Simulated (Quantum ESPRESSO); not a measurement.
# Grüneisen parameters and expansion of AlP (F-43m), part 2 of 8

Which modes of AlP drive its thermal expansion?

Experimental results on record:
- heat capacity C_P per formula unit 42 J/mol/K and bulk modulus 86 GPa near room temperature (given in “High-Throughput Prediction of Finite-Temperature Properties using the Quasi-Harmonic Approximation”, 2016, arXiv:1603.06924)

Quantum ESPRESSO 7.5; DFT LDA, scalar-relativistic, plane waves, PseudoDojo norm-conserving pseudopotentials.

So far. Step 2 (A first coarse run): The start is under -1.1 GPa at this level and looks like an insulator or semiconductor on this mesh.

The database entry behind the starting cell differs from later determinations by our own check (0.1 to 0.3 % short, probably kX units), so it need not match the best structure at ambient conditions.

## Step 3: Finding the static equilibrium

Phonons are second derivatives about a minimum, so cell and atoms are relaxed first, inside the symmetry of the start.

Contents of relax.in:

```
 &control
    calculation='vc-relax',
    prefix='x',
    outdir='./tmp',
    pseudo_dir='./pseudo',
    tprnfor=.true.,
    tstress=.true.,
    forc_conv_thr=2.0d-05,
    etot_conv_thr=1.0d-07,
    nstep=40,
 /
 &system
    ibrav=0,
    nat=2,
    ntyp=2,
    ecutwfc=48.0,
    occupations='fixed',
    nbnd=6,
 /
 &electrons
    conv_thr=1.0d-11,
    mixing_beta=0.7,
    electron_maxstep=100,
 /
 &ions
 /
 &cell
    press_conv_thr=0.1,
 /
ATOMIC_SPECIES
 Al     26.9815  Al.upf
 P      30.9738  P.upf
CELL_PARAMETERS angstrom
     0.000000000    2.725500000    2.725500000
     2.725500000    0.000000000    2.725500000
     2.725500000    2.725500000    0.000000000
ATOMIC_POSITIONS crystal
 Al     0.000000000   0.000000000   0.000000000
 P      0.250000000   0.250000000   0.250000000
K_POINTS automatic
 8 8 8 0 0 0
```

Run with:

```sh
$ OMP_NUM_THREADS=1 mpirun -n 8 pw.x -nk 8 -in relax.in > relax.out
```

The log of the run:

```text
[banner, memory and clock lines left out]
Program PWSCF v.7.5

     Message from routine setup:
     using ibrav=0 with symmetry is DISCOURAGED, use correct ibrav instead

     G-vector sticks info

     bravais-lattice index     =            0
     lattice parameter (alat)  =       7.2838  a.u.
     unit-cell volume          =     273.2531 (a.u.)^3
     number of atoms/cell      =            2
     number of atomic types    =            2
     number of electrons       =         8.00
     number of Kohn-Sham states=            6
     kinetic-energy cutoff     =      48.0000  Ry
     charge density cutoff     =     192.0000  Ry
     scf convergence threshold =      1.0E-11
     mixing beta               =       0.7000
     number of iterations used =            8  plain     mixing
     energy convergence thresh.=      1.0E-07
     force convergence thresh. =      2.0E-05
     press convergence thresh. =      1.0E-01
     Exchange-correlation= SLA  PW   NOGX NOGC
                           (   1   4   0   0   0   0   0)
     nstep                     =           40

     celldm(1)=   7.283834  celldm(2)=   0.000000  celldm(3)=   0.000000
     celldm(4)=   0.000000  celldm(5)=   0.000000  celldm(6)=   0.000000

     crystal axes: (cart. coord. in units of alat)
               a(1) = (   0.000000   0.707107   0.707107 )
               a(2) = (   0.707107   0.000000   0.707107 )
               a(3) = (   0.707107   0.707107   0.000000 )

     reciprocal axes: (cart. coord. in units 2 pi/alat)
               b(1) = ( -0.707107  0.707107  0.707107 )
               b(2) = (  0.707107 -0.707107  0.707107 )
               b(3) = (  0.707107  0.707107 -0.707107 )

     PseudoPot. # 1 for Al read from file:
     ./pseudo/Al.upf
     Pseudo is Norm-conserving + core correction, Zval =  3.0
     Using radial grid of 1854 points,  6 beta functions with:
                l(1) =   0
                l(2) =   0
                l(3) =   1
                l(4) =   1
                l(5) =   2
                l(6) =   2

     PseudoPot. # 2 for P  read from file:
     ./pseudo/P.upf
     Pseudo is Norm-conserving + core correction, Zval =  5.0
     Using radial grid of 1298 points,  6 beta functions with:
                l(1) =   0
                l(2) =   0
                l(3) =   1
                l(4) =   1
                l(5) =   2
                l(6) =   2

     atomic species   valence    mass     pseudopotential
     Al                3.00    26.98150     Al( 1.00)
     P                 5.00    30.97380     P ( 1.00)

     24 Sym. Ops. (no inversion) found

   Cartesian axes

     site n.     atom                  positions (alat units)
         1        Al     tau(   1) = (   0.0000000   0.0000000   0.0000000  )
         2        P      tau(   2) = (   0.3535534   0.3535534   0.3535534  )

     number of k points=    29
                       cart. coord. in units 2pi/alat
        k(    1) = (   0.0000000   0.0000000   0.0000000), wk =   0.0039062
        k(    2) = (   0.0883883   0.0883883  -0.0883883), wk =   0.0312500
        k(    3) = (   0.1767767   0.1767767  -0.1767767), wk =   0.0312500
        k(    4) = (   0.2651650   0.2651650  -0.2651650), wk =   0.0312500
        k(    5) = (  -0.3535534  -0.3535534   0.3535534), wk =   0.0156250
        k(    6) = (   0.1767767   0.0000000   0.0000000), wk =   0.0234375
        k(    7) = (   0.2651650   0.0883883  -0.0883883), wk =   0.0937500
        k(    8) = (   0.3535534   0.1767767  -0.1767767), wk =   0.0937500
        k(    9) = (  -0.2651650  -0.4419417   0.4419417), wk =   0.0937500
        k(   10) = (  -0.1767767  -0.3535534   0.3535534), wk =   0.0937500
        k(   11) = (  -0.0883883  -0.2651650   0.2651650), wk =   0.0937500
        k(   12) = (   0.0000000  -0.1767767   0.1767767), wk =   0.0468750
        k(   13) = (   0.3535534   0.0000000   0.0000000), wk =   0.0234375
        k(   14) = (   0.4419417   0.0883883  -0.0883883), wk =   0.0937500
        k(   15) = (  -0.1767767  -0.5303301   0.5303301), wk =   0.0937500
        k(   16) = (  -0.0883883  -0.4419417   0.4419417), wk =   0.0937500
[...]
Dense  grid:    12339 G-vectors     FFT dimensions: (  36,  36,  36)

     Initial potential from superposition of free atoms

     starting charge       7.9977, renormalised to       8.0000
     Starting wfcs are    8 randomized atomic wfcs

     per-process dynamical memory:    13.2 Mb

     Self-consistent Calculation

     iteration #  1     ecut=    48.00 Ry     beta= 0.70
     Davidson diagonalization with overlap
     ethr =  1.00E-02,  avg # of iterations =  4.0

     total energy              =     -18.70076193 Ry
     estimated scf accuracy    <       0.09241411 Ry

     iteration #  2     ecut=    48.00 Ry     beta= 0.70
     Davidson diagonalization with overlap
     ethr =  1.16E-03,  avg # of iterations =  2.0

     total energy              =     -18.72227398 Ry
     estimated scf accuracy    <       0.01289558 Ry

     iteration #  3     ecut=    48.00 Ry     beta= 0.70
     Davidson diagonalization with overlap
     ethr =  1.61E-04,  avg # of iterations =  3.2

     total energy              =     -18.72420062 Ry
     estimated scf accuracy    <       0.00046519 Ry

     iteration #  4     ecut=    48.00 Ry     beta= 0.70
     Davidson diagonalization with overlap
     ethr =  5.81E-06,  avg # of iterations =  5.3

     total energy              =     -18.72426822 Ry
     estimated scf accuracy    <       0.00007462 Ry

     iteration #  5     ecut=    48.00 Ry     beta= 0.70
     Davidson diagonalization with overlap
     ethr =  9.33E-07,  avg # of iterations =  2.8

     total energy              =     -18.72429005 Ry
     estimated scf accuracy    <       0.00002611 Ry

     iteration #  6     ecut=    48.00 Ry     beta= 0.70
     Davidson diagonalization with overlap
     ethr =  3.26E-07,  avg # of iterations =  1.9

     total energy              =     -18.72429348 Ry
     estimated scf accuracy    <       0.00000038 Ry

     iteration #  7     ecut=    48.00 Ry     beta= 0.70
     Davidson diagonalization with overlap
     ethr =  4.70E-09,  avg # of iterations =  3.7

     total energy              =     -18.72429378 Ry
     estimated scf accuracy    <       0.00000002 Ry

     iteration #  8     ecut=    48.00 Ry     beta= 0.70
     Davidson diagonalization with overlap
     ethr =  2.12E-10,  avg # of iterations =  2.6

     total energy              =     -18.72429377 Ry
     estimated scf accuracy    <       0.00000001 Ry

     iteration #  9     ecut=    48.00 Ry     beta= 0.70
     Davidson diagonalization with overlap
[...]
crystal axes: (cart. coord. in units of alat)
               a(1) = (   0.000000   0.703931   0.703931 )
               a(2) = (   0.703931   0.000000   0.703931 )
               a(3) = (   0.703931   0.703931   0.000000 )

     reciprocal axes: (cart. coord. in units 2 pi/alat)
               b(1) = ( -0.710297  0.710297  0.710297 )
               b(2) = (  0.710297 -0.710297  0.710297 )
               b(3) = (  0.710297  0.710297 -0.710297 )

     PseudoPot. # 1 for Al read from file:
     ./pseudo/Al.upf
     Pseudo is Norm-conserving + core correction, Zval =  3.0
     Using radial grid of 1854 points,  6 beta functions with:
                l(1) =   0
                l(2) =   0
                l(3) =   1
                l(4) =   1
                l(5) =   2
                l(6) =   2

     PseudoPot. # 2 for P  read from file:
     ./pseudo/P.upf
     Pseudo is Norm-conserving + core correction, Zval =  5.0
     Using radial grid of 1298 points,  6 beta functions with:
                l(1) =   0
                l(2) =   0
                l(3) =   1
                l(4) =   1
                l(5) =   2
                l(6) =   2

     atomic species   valence    mass     pseudopotential
     Al                3.00    26.98150     Al( 1.00)
     P                 5.00    30.97380     P ( 1.00)

     24 Sym. Ops. (no inversion) found

   Cartesian axes

     site n.     atom                  positions (alat units)
         1        Al     tau(   1) = (  -0.0000000  -0.0000000   0.0000000  )
         2        P      tau(   2) = (   0.3519654   0.3519654   0.3519654  )

     number of k points=    29
                       cart. coord. in units 2pi/alat
[...]
k(   22) = (   0.3551486   0.1775743   0.0000000), wk =   0.0937500
        k(   23) = (  -0.2663614  -0.4439357   0.6215100), wk =   0.1875000
        k(   24) = (  -0.1775743  -0.3551486   0.5327228), wk =   0.0937500
        k(   25) = (  -0.1775743  -0.5327228   0.7102971), wk =   0.0937500
        k(   26) = (  -0.0887871  -0.4439357   0.6215100), wk =   0.1875000
        k(   27) = (  -0.0000000  -0.3551486   0.5327228), wk =   0.0937500
        k(   28) = (  -0.7102971   0.1775743  -0.0000000), wk =   0.0468750
        k(   29) = (  -0.7102971   0.3551486  -0.0000000), wk =   0.0234375

     Dense  grid:    12039 G-vectors     FFT dimensions: (  32,  32,  32)

     Initial potential from superposition of free atoms

     starting charge       7.9977, renormalised to       8.0000
     Starting wfcs are    8 randomized atomic wfcs

     per-process dynamical memory:    12.4 Mb

     Self-consistent Calculation

[...]
total energy              =     -18.72443365 Ry
[...]
iteration #  5     ecut=    48.00 Ry     beta= 0.70
     Davidson diagonalization with overlap
     ethr =  2.84E-07,  avg # of iterations =  2.7

     total energy              =     -18.72444016 Ry
     estimated scf accuracy    <       0.00000023 Ry

     iteration #  6     ecut=    48.00 Ry     beta= 0.70
     Davidson diagonalization with overlap
     ethr =  2.84E-09,  avg # of iterations =  4.6

     total energy              =     -18.72444044 Ry
     estimated scf accuracy    <       0.00000005 Ry

     iteration #  7     ecut=    48.00 Ry     beta= 0.70
     Davidson diagonalization with overlap
     ethr =  6.45E-10,  avg # of iterations =  2.8

     total energy              =     -18.72444046 Ry
     estimated scf accuracy    <       0.00000002 Ry

     iteration #  8     ecut=    48.00 Ry     beta= 0.70
     Davidson diagonalization with overlap
     ethr =  2.25E-10,  avg # of iterations =  1.4

     total energy              =     -18.72444046 Ry
     estimated scf accuracy    <          1.5E-09 Ry

     iteration #  9     ecut=    48.00 Ry     beta= 0.70
     Davidson diagonalization with overlap
     ethr =  1.93E-11,  avg # of iterations =  2.2

     total energy              =     -18.72444046 Ry
     estimated scf accuracy    <          5.9E-11 Ry

     iteration # 10     ecut=    48.00 Ry     beta= 0.70
     Davidson diagonalization with overlap
     ethr =  7.38E-13,  avg # of iterations =  4.1

     total energy              =     -18.72444046 Ry
     estimated scf accuracy    <          4.1E-11 Ry

     iteration # 11     ecut=    48.00 Ry     beta= 0.70
     Davidson diagonalization with overlap
     ethr =  5.15E-13,  avg # of iterations =  2.0

     total energy              =     -18.72444046 Ry
     estimated scf accuracy    <          1.4E-13 Ry

     iteration # 12     ecut=    48.00 Ry     beta= 0.70
     Davidson diagonalization with overlap
     ethr =  1.00E-13,  avg # of iterations =  1.3

     End of self-consistent calculation

          k = 0.0000 0.0000 0.0000 (  1459 PWs)   bands (ev):

[...]
k = 0.0888 0.0888-0.0888 (  1495 PWs)   bands (ev):

[...]
k = 0.1776 0.1776-0.1776 (  1507 PWs)   bands (ev):

[...]
k = 0.2664 0.2664-0.2664 (  1504 PWs)   bands (ev):

[...]
k = 0.1776 0.0000-0.0000 (  1491 PWs)   bands (ev):

[...]
k = 0.2664 0.0888-0.0888 (  1503 PWs)   bands (ev):

[...]
k = 0.3551 0.1776-0.1776 (  1497 PWs)   bands (ev):

[...]
k = 0.3551 0.0000-0.0000 (  1491 PWs)   bands (ev):

[...]
k = 0.4439 0.0888-0.0888 (  1515 PWs)   bands (ev):

[...]
k =-0.0000-0.3551 0.3551 (  1522 PWs)   bands (ev):

[...]
k = 0.5327-0.0000 0.0000 (  1524 PWs)   bands (ev):

[...]
k =-0.0888-0.6215 0.6215 (  1522 PWs)   bands (ev):

[...]
k = 0.0000-0.5327 0.5327 (  1514 PWs)   bands (ev):

[...]
k =-0.7103-0.0000 0.0000 (  1524 PWs)   bands (ev):

[...]
k = 0.3551 0.1776 0.0000 (  1520 PWs)   bands (ev):

[...]
k =-0.2664-0.4439 0.6215 (  1514 PWs)   bands (ev):

[...]
k =-0.1776-0.3551 0.5327 (  1514 PWs)   bands (ev):

[...]
k =-0.1776-0.5327 0.7103 (  1527 PWs)   bands (ev):

    -4.6483   0.3280   2.4342   2.9622   7.9000   8.8290

          k =-0.0888-0.4439 0.6215 (  1518 PWs)   bands (ev):

    -4.2730  -0.0319   1.7261   2.7880   8.2997  10.1943

          k =-0.0000-0.3551 0.5327 (  1525 PWs)   bands (ev):

    -4.4030   0.1070   1.5670   3.1236   8.7723  10.5712

          k =-0.7103 0.1776-0.0000 (  1520 PWs)   bands (ev):

    -4.1534  -0.2287   2.2841   2.4312   7.5472   8.5021

          k =-0.7103 0.3551-0.0000 (  1540 PWs)   bands (ev):

    -4.1261   0.0077   1.7369   2.1031   9.2486  10.9430

     highest occupied, lowest unoccupied level (ev):     5.0150    6.4346

!    total energy              =     -18.72444046 Ry
     estimated scf accuracy    <          5.3E-14 Ry

     The total energy is the sum of the following terms:
     one-electron contribution =       3.37548897 Ry
     hartree contribution      =       1.80787224 Ry
     xc contribution           =      -6.36027570 Ry
     ewald contribution        =     -17.54752597 Ry

     convergence has been achieved in  12 iterations

     Forces acting on atoms (cartesian axes, Ry/au):

     atom    1 type  1   force =     0.00000000    0.00000000    0.00000000
     atom    2 type  2   force =     0.00000000    0.00000000    0.00000000

     Total force =     0.000000     Total SCF correction =     0.000000

     Computing stress (Cartesian axis) and pressure

          total   stress  (Ry/bohr**3)                   (kbar)     P=        0.00
   0.00000000  -0.00000000   0.00000000            0.00       -0.00        0.00
  -0.00000000   0.00000000   0.00000000           -0.00        0.00        0.00
   0.00000000   0.00000000   0.00000000            0.00        0.00        0.00

     XML data file, charge density, pseudopotentials, collected wavefunctions
```

The job ended after 4.9 s (8 MPI ranks of Arm Neoverse V1, shared host).

Relaxation path:

```
step  energy less that of the first step (eV)  largest force (eV/Å)  volume (Å³)
   1                                   0.0000                0.0000        40.49
   2                                  -0.0014                0.0000        40.25
   3                                  -0.0020                0.0000        39.94
   4                                  -0.0020                0.0000        39.95
   5                                  -0.0020                0.0000        39.95
```

```
conventional cell, symmetrised  before  after  change
                         a (Å)   5.451  5.427  -0.4 %
                         b (Å)   5.451  5.427  -0.4 %
                         c (Å)   5.451  5.427  -0.4 %
              volume (Å³/atom)   20.25  19.97  -1.3 %
```

The relaxed structure:

```
CELL_PARAMETERS angstrom
0.00000 2.71326 2.71326
2.71326 0.00000 2.71326
2.71326 2.71326 0.00000
ATOMIC_POSITIONS crystal
Al 0.00000 0.00000 0.00000
P 0.25000 0.25000 0.25000
```

Numbers from this step:

```yaml
volume_per_atom: 19.97 Å³
pressure: 0 GPa
gap_on_the_k_mesh: 1.420 eV
```

After the last step pw.x solved the final cell once more on a basis chosen for it, which moves the energy without moving the atoms.

[end of part 2 of 8]

[Logs are printed without paths, hosts, clocks, repeated set-up lines and the standing remarks that a program may print on its own settings, such as how far it seeks lower states.]

[Hosts, paths, dates, database ids (printed as entryN), source tags and the programs' standing remarks are cut or masked in the printed files.]

[A step with changed settings may run another functional than the one named; its input shows which.]

[Of the runs on displaced cells, only some may be shown.]
